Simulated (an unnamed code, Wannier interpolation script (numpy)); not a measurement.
# Fe: Hall response under strain, part 2 of 2

Aim: follow the Hall conductivities of Fe as the cell is strained.

unnamed code; PBEsol, plane waves, spinors with spin–orbit coupling; Wannier interpolation.

So far. Step 4 (Sums over the zone): On the meshes from coarse to fine the spin Hall component z:xy at 300 K reads -253, -300 and -275 (hbar/e) S/cm. The last step changes it by about 9 %. Step 5 (SCF on spinors, the unnamed code): The run ends ferromagnetic, in the typed pattern.

**6. The Wannier set**

Level of this step: PBEsol plane-wave DFT on spinors with spin-orbit coupling, norm-conserving fully relativistic potentials; Wannier functions (unnamed code).

The Wannier step is made anew for this run.

Trial orbitals: Fe 4s, Fe 4p and Fe 3d (36 spinor functions). The windows are counted from the Fermi energy of the run before: outer to 48.0 eV above it, frozen to 3.0 eV.

Contents of input.yaml:

```yaml
crystal:
  lattice:
    - [1.66706105, -1.69271333, 0.0]
    - [1.66706105, 1.69271333, 0.0]
    - [0.0, 0.0, 3.85809138]
  atoms:
    - { symbol: Fe, position: [0.5, 0.5, 0.5], spin: 2.8, spin_axis: [0.0, 0.0, 1.0] }
    - { symbol: Fe, position: [0.0, 0.0, 0.0], spin: 2.8, spin_axis: [0.0, 0.0, 1.0] }
kpoints:
  mp_grid: { grid: [9, 9, 6] }
scf:
  occupations: { method: fermi_dirac, width: 0.05 }
  n_extra_bands: 22
  max_iter: 120
hamiltonian:
  xc: pbesol
  pseudopotentials: { kind: nc_fr }
magnetization:
  noncollinear: true
  spin_orbit: true
basis:
  ecutwfc: 980.0
checkpoint:
  read: ck
  post_process_only: true
output:
  wannier:
    kmesh: [6, 6, 4]
    projections:
      - { species: Fe, l: s, shell: 4 }
      - { species: Fe, l: p, shell: 4 }
      - { species: Fe, l: d, shell: 3 }
    seedname: w
    disentanglement: { window: [10.41, 67.46], frozen_window: [10.41, 22.46] }
```

On the command line:

```sh
> dft run input.yaml --threads 2 --pin off --max-ram 5120MiB --backend cpu --events-out ev --progress --plain --runs-dir out
```

Numbers of over 12 decimals in the logs are rounded to 6 here.

The program printed:

```text
[...]
Fe: the file doesn't list 4p, so it is added from the neutral free atom
[...]
Crystal: 2 atoms, lattice volume = 21.774 Å³
Basis set: ecut = 980 eV, 1503 PW (Γ)
Bands: 54, of which v1, the nominal top of the filled ones, is band 32 counted from 1 (31 counted from 0)
Symmetry: 8 space group operations + 8 with time reversal
[...]
k-points: 100 of 486 (time reversal used)
[...]
--- Band table (eV; the first three rows and the last of 100) ---
  k-point 0: bands = [... 28 lower, 19.1042, 19.3966, 19.4955, 19.7178, 19.8507, 20.1276, 20.1502, 20.4002, ... 18 higher]
  k-point 1: bands = [... 28 lower, 19.0585, 19.0847, 19.2223, 19.3131, 19.7150, 19.8524, 19.9521, 19.9785, ... 18 higher]
  k-point 2: bands = [... 28 lower, 18.7226, 18.7696, 18.8709, 18.9422, 18.9732, 19.4857, 20.2342, 20.3410, ... 18 higher]
  k-point 99: bands = [... 28 lower, 18.3047, 18.3047, 19.9849, 19.9849, 20.6246, 20.6246, 22.2076, 22.2076, ... 18 higher]
[key lines of the parts left out:]
Magnetization: |M| = 4.6254 μB,  M = (+0.0000, +0.0000, +4.6254) μB
Free energy (F): -6813.229116 eV
Fermi energy:    19.459634 eV
```

Elapsed: 3.8 min, on 2 threads of Arm Neoverse V2, shared host; peak memory 0.99 GiB.

The run warns that some states missed the solver's threshold; the test on the path below shows whether that reached the model.

The run wrote the overlaps, projections and energies for the next step.

**7. Interpolation on dense meshes**

The script again builds its own model from the overlaps and sums it.

Contents of berry.in:

```
seed = w
model = projections
fermi_energy = 19.45963
temperature = 300
threads = 2
electrons = 16
moments = 0.000 0.000 2.302  0.000 0.000 2.302
meshes = 12 12 8  30 30 20  42 42 28
reduce_mesh = true
outer_window = 10.41 67.18
frozen_window = 10.41 22.46
subspace_iterations = 15
spread_steps = 150
start = atomic
broadening = 0.2
plane = -0.5 -0.5 -0.0  1 0 0  0 1 0
plane_points = 61
node_window = 0.2
node_mesh = 14
tight_binding_limit = true
bands_file = bands.tsv
path = 0 0 0  -0.5 0.5 0  -0.30577427 0.69422573 -0  0.30577427 0.30577427 1  -0 0 1  -0.31525701 0.31525701 1
check_window = 1.5
```

On the command line:

```sh
> python berry.py berry.in
```

The program printed:

```text
Wannier interpolation of Berry-phase quantities

 bands 84, functions 36, k-points 144 (6 6 4), neighbours 8
 states in the outer window: 52 to 67; frozen: 20 to 24
 subspace: Omega_I = 21.2659 A^2 after 15 iterations; least singular value of the projections 6.29e-02; spread descent 19 steps; share on the trial orbitals 0.9904
 total spread 34.6029 A^2
   n      centre (A)                     spread (A^2)
   1    1.6671    0.0000    1.9290     1.3791
   2    1.6671    0.0000    1.9290     1.4202
   3    0.0000    0.0000    0.0000     1.3791
   4    0.0000    0.0000    0.0000     1.4202
   5    1.6671    0.0000    1.9290     1.5490
   6    1.6671    0.0000    1.9290     1.6202
[...]
sums are averaged over 8 operations of the point group (4 with time reversal)
 Fermi level of the model for 16 electrons at 300 K: 19.4645 eV (+5 meV from the typed one)

 bands on the path within 1.5 eV of the Fermi level: miss against the run's own, r.m.s. 14.5 meV, largest 137 meV (1298 levels)
 model ready after 14 s

 anomalous Hall conductivity at the Fermi level (S/cm)
   mesh            T = 0: yz          zx          xy    |  T: yz          zx          xy       seconds   points summed
   12   12    8          0.0         0.0     -1198.6  |         0.0         0.0     -1656.4       1.7      1152
   30   30   20          0.0         0.0     -1442.3  |         0.0         0.0     -1403.9       5.4      3888
   42   42   28          0.0         0.0     -1819.9  |         0.0         0.0     -1648.9      12.3      9216
 mesh 12 12 8: spin Hall z:xy x:yz y:zx    -579.5     770.7     389.7; orbital    1594.3    1497.1    1562.1; Nernst   0.000   0.000  -5.669
 mesh 30 30 20: spin Hall z:xy x:yz y:zx    -551.4    2132.3     454.6; orbital    1711.7    1385.1    1778.9; Nernst   0.000   0.000  -2.834
 mesh 42 42 28: spin Hall z:xy x:yz y:zx    -481.9    1648.8     243.0; orbital    1636.8     991.9    1591.2; Nernst   0.000   0.000  -4.591
 without the off-diagonal position elements, mesh 30 30 20, at T:         0.0         0.0     -1399.1
 largest part removed by the averaging on the shifted mesh 12 12 8 (noise of model and mesh): ahc 295, shc 763, ohc 413

 at the Fermi level, T = 300 K: states below 16.004, density of states 1.724 /eV a cell
 anomalous Nernst conductivity yz zx xy (A/(m K)):     0.000     0.000    -4.591
 plasma energies xx yy zz (eV):    6.431    6.485    6.060
 spin moment of the model (muB):    0.000    0.000    4.613
 orbital moment about the atoms (muB):   0.0000   0.0000   0.1105
 spin Hall conductivity ((hbar/e) S/cm); rows current, columns field
   x         0.0        0.0        0.0
             0.0        0.0     1648.8
             0.0     -189.1        0.0
   y         0.0        0.0    -1304.9
             0.0        0.0        0.0
           243.0        0.0        0.0
   z         0.0     -481.9        0.0
           435.0        0.0        0.0
             0.0        0.0        0.0
 orbital (atom-centred) Hall conductivity ((hbar/e) S/cm); rows current, columns field
   x         0.0        0.0        0.0
             0.0        0.0      991.9
             0.0    -1610.2        0.0
   y         0.0        0.0    -1041.9
             0.0        0.0        0.0
          1591.2        0.0        0.0
   z         0.0     1636.8        0.0
         -1696.7        0.0        0.0
             0.0        0.0        0.0
[...]
curvature map on 61 x 61 points: largest |Omega| x y z (A^2)        0.0        0.0      239.6

 touching points of neighbouring bands within 0.2 eV: 40 found (6 s; the search isn't exhaustive)
    k (fractional)              lower band  E-EF (eV)  Chern number
   0.0090  -0.4908  -0.4902       16       0.080 line or unresolved
  -0.4908   0.0090  -0.4902       16       0.080 line or unresolved
  -0.4904   0.3168   0.5000       15       0.037 line or unresolved
   0.3168  -0.4904   0.5000       15       0.037 line or unresolved
   0.1529   0.0591  -0.0420       16      -0.129 line or unresolved
   0.0591   0.1529  -0.0420       16      -0.129 line or unresolved
   0.3727   0.3669   0.2209       15       0.134 line or unresolved
   0.0795  -0.4883  -0.5000       15       0.008 line or unresolved
  -0.4883   0.0795   0.5000       15       0.008 line or unresolved
  -0.4872   0.3578  -0.0388       13      -0.188 line or unresolved
   0.3578  -0.4872  -0.0388       13      -0.188 line or unresolved
  -0.4913   0.0173   0.4471       15      -0.016 line or unresolved
   0.0173  -0.4913   0.4471       15      -0.016 line or unresolved
   0.0774   0.0068  -0.2627       17       0.125 line or unresolved
   0.0068   0.0774  -0.2627       17       0.125 line or unresolved
  -0.4906   0.3626   0.0983       13      -0.005 line or unresolved
   0.3626  -0.4906   0.0983       13      -0.005 line or unresolved
  -0.0650   0.0814  -0.0584       16       0.096 line or unresolved
   0.0814  -0.0650  -0.0584       16       0.096 line or unresolved
  -0.4906   0.0236  -0.4142       15      -0.145 line or unresolved
   0.0236  -0.4906  -0.4142       15      -0.145 line or unresolved
   0.4593   0.0102  -0.5000       15       0.004 line or unresolved
   0.0102   0.4593  -0.5000       15       0.004 line or unresolved
  -0.4845  -0.2054   0.4504       14      -0.083 line or unresolved
  -0.2054  -0.4845   0.4504       14      -0.083 line or unresolved
   0.2964  -0.4127   0.2304       15      -0.090 line or unresolved
  -0.4127   0.2964   0.2304       15      -0.090 line or unresolved
  -0.3465  -0.3465   0.0122       15       0.164 line or unresolved
   0.0423   0.1518  -0.0139       16      -0.121 line or unresolved
   0.1518   0.0423  -0.0139       16      -0.121 line or unresolved
  -0.1439  -0.1173   0.0747       16      -0.152 line or unresolved
   0.0798  -0.0614   0.3729       17      -0.196 line or unresolved
  -0.0614   0.0798   0.3729       17      -0.196 line or unresolved
  -0.1309   0.1581  -0.1311       16      -0.173 line or unresolved
   0.1581  -0.1309  -0.1311       16      -0.173 line or unresolved
  -0.1291   0.0806   0.0831       16      -0.076 line or unresolved
   0.0806  -0.1291   0.0831       16      -0.076 line or unresolved
   0.4514  -0.3391  -0.2770       15       0.077 line or unresolved
  -0.3391   0.4514  -0.2770       15       0.077 line or unresolved
   0.4383  -0.2109   0.3913       14      -0.182 line or unresolved

 done after 49 s
```

Elapsed: 50 s, on 2 threads; peak memory 0.66 GiB.

The model follows the run's bands within 1.5 eV of the Fermi energy to 15 meV r.m.s. and 137 meV at worst, inside the 50 and 400 meV that were set as limits.

On the meshes from coarse to fine the Hall conductivity along the spin axis at 300 K reads -1656, -1404 and -1649 S/cm. The last step changes it by about 15 %, so the sum is not converged.

On the meshes from coarse to fine the spin Hall component z:xy at 300 K reads -580, -551 and -482 (hbar/e) S/cm. The last step changes it by about 14 %, so the sum is not converged.

**8. The other members**

The remaining members follow the same steps, on meshes that follow the cell. Their meshes and the values on the three meshes of the zone sum are listed; a run whose values don't stand shows the reason.

```
                 run  SCF mesh  Wannier mesh  finest sum  net moment (μB)  Hall value where the run is magnetic, else spin Hall, on the three meshes
 axial strain +0.020     9×9×6         6×6×4    42×42×28             4.61                                                         -742, -1281, -1410
volume strain -0.060     9×9×6         6×6×4    42×42×28             2.14                                                        -1870, -2294, -1428
 axial strain -0.020     9×9×6         6×6×4    42×42×28             4.59                                                        -1054, -1445, -1297
```

**9. Side by side**

```
                 run  Hall conductivity along the spin axis (S/cm)  spin Hall conductivity ((hbar/e) S/cm)  miss along the path near the Fermi energy, r.m.s. (eV)  core-minutes
          unstrained                                         -1432                                    -275                                                  0.0144            29
 axial strain +0.040                                         -1649                                    -482                                                  0.0145            12
 axial strain +0.020                                         -1410                                    -332                                                  0.0153            19
volume strain -0.060                                         -1428                                     231                                                  0.0141            12
 axial strain -0.020                                         -1297                                    -175                                                  0.0120            20
```

The runs together. The anomalous Hall conductivity by shift of the Fermi energy, zero at the neutral filling:

```
shift of the Fermi energy (eV)  unstrained (S/cm)  axial strain +0.040 (S/cm)  axial strain +0.020 (S/cm)  volume strain -0.060 (S/cm)  axial strain -0.020 (S/cm)
                         -1.50               -539                        29.5                       -76.2                          103                        -390
                         -1.35                141                         451                         480                         -356                        -162
                         -1.20                119                       -99.9                         -14                         -387                         188
                         -1.05               -370                        -587                        -463                        -1410                        -325
                         -0.90               -507                        -792                        -509                         -714                        -509
                         -0.75               -589                       -1515                       -1022                         -239                        -537
                         -0.60              -1448                        -915                       -1195                         -104                       -1149
                         -0.45              -1066                       -1246                       -1895                         -395                       -1472
                         -0.30              -1553                        -770                        -953                         -522                       -1294
                         -0.15              -1639                       -1621                       -1818                         -920                       -1801
                          0.00              -1432                       -1649                       -1410                        -1428                       -1297
                          0.15              -1073                        -948                       -1046                        -1366                       -1061
                          0.30               -813                        -894                        -837                         -916                        -796
                          0.45               -764                        -640                        -734                         -847                        -691
                          0.60               -491                        -630                        -579                        -1070                        -414
                          0.75               -557                        -479                        -510                         -645                        -523
                          0.90               -398                        -335                        -376                         -422                        -340
                          1.05               -218                        -266                        -366                         -101                        -269
                          1.20               -161                        -284                        -239                         -119                        -247
                          1.35               -356                        -244                        -317                          572                        -282
                          1.50               -650                        -719                        -678                         1148                        -607
```

**10. Results**

```
Hall conductivity along the spin axis, unstrained           : -1432 S/cm
Hall conductivity along the spin axis, axial strain +0.040  : -1649 S/cm, in doubt
Hall conductivity along the spin axis, axial strain +0.020  : -1410 S/cm
Hall conductivity along the spin axis, volume strain -0.060 : -1428 S/cm, in doubt
Hall conductivity along the spin axis, axial strain -0.020  : -1297 S/cm, in doubt
```

**Reading.** The Hall conductivity along the spin axis spans -1649 to -1297, but some of these values are in doubt, so no trend is shown. Atoms moved with the cell and were not relaxed. In doubt for unstrained: the spin Hall value (on the coarsest mesh the averaging over the point group removed a part that isn't small against it). In doubt for axial strain +0.040: the Hall value (not converged in the mesh) and the spin Hall value (not converged in the mesh; on the coarsest mesh the averaging over the point group removed a part that isn't small against it). In doubt for axial strain +0.020: the spin Hall value (on the coarsest mesh the averaging over the point group removed a part that isn't small against it). In doubt for volume strain -0.060: the Hall value (not converged in the mesh) and the spin Hall value (not converged in the mesh; on the coarsest mesh the averaging over the point group removed a part that isn't small against it). In doubt for axial strain -0.020: the Hall value (not converged in the mesh) and the spin Hall value (not converged in the mesh; on the coarsest mesh the averaging over the point group removed a part that isn't small against it). The net moments of the self-consistent runs, an atom, are 2.32 μB (unstrained), 2.31 μB (axial strain +0.040), 2.31 μB (axial strain +0.020), 1.07 μB (volume strain -0.060) and 2.29 μB (axial strain -0.020). The last mesh step of the sums reaches 865 S/cm, and differences under that aren't resolved. The key l_leaves_out is set in some of the runs alone, so the orbital Hall values in their logs rest on different operators. Some of the Wannier steps also ran the program's own minimisation, which adds to their cost and isn't used in the sums. The runs did not all end in the same magnetic state: ferromagnetic (unstrained), ferromagnetic (axial strain +0.040), ferromagnetic (axial strain +0.020), weakly magnetic (volume strain -0.060) and ferromagnetic (axial strain -0.020). Axial strain changes the main axis by the stated share at fixed volume. Only the intrinsic part is computed; wherever there are carriers, scattering adds side-jump and skew parts of either sign. This is not the structure that the element takes at ambient conditions.

[Logs and program files are shortened in this print: banners, set-up blocks, solver, clock and traceback lines can be left out without a mark of their own.]

[Logs are printed without paths, hosts, clocks, repeated set-up lines and the standing remarks that a program may print on its own settings, such as how far it seeks lower states.]

[Hosts, paths, dates, database ids (printed as entryN), source tags and the programs' standing remarks are cut or masked in the printed files.]

[Where a cell is said to come from a database of computed structures, the database is the Materials Project.]

[Lattice constants of own cells that a recipe calls measured were typed without a cited source.]
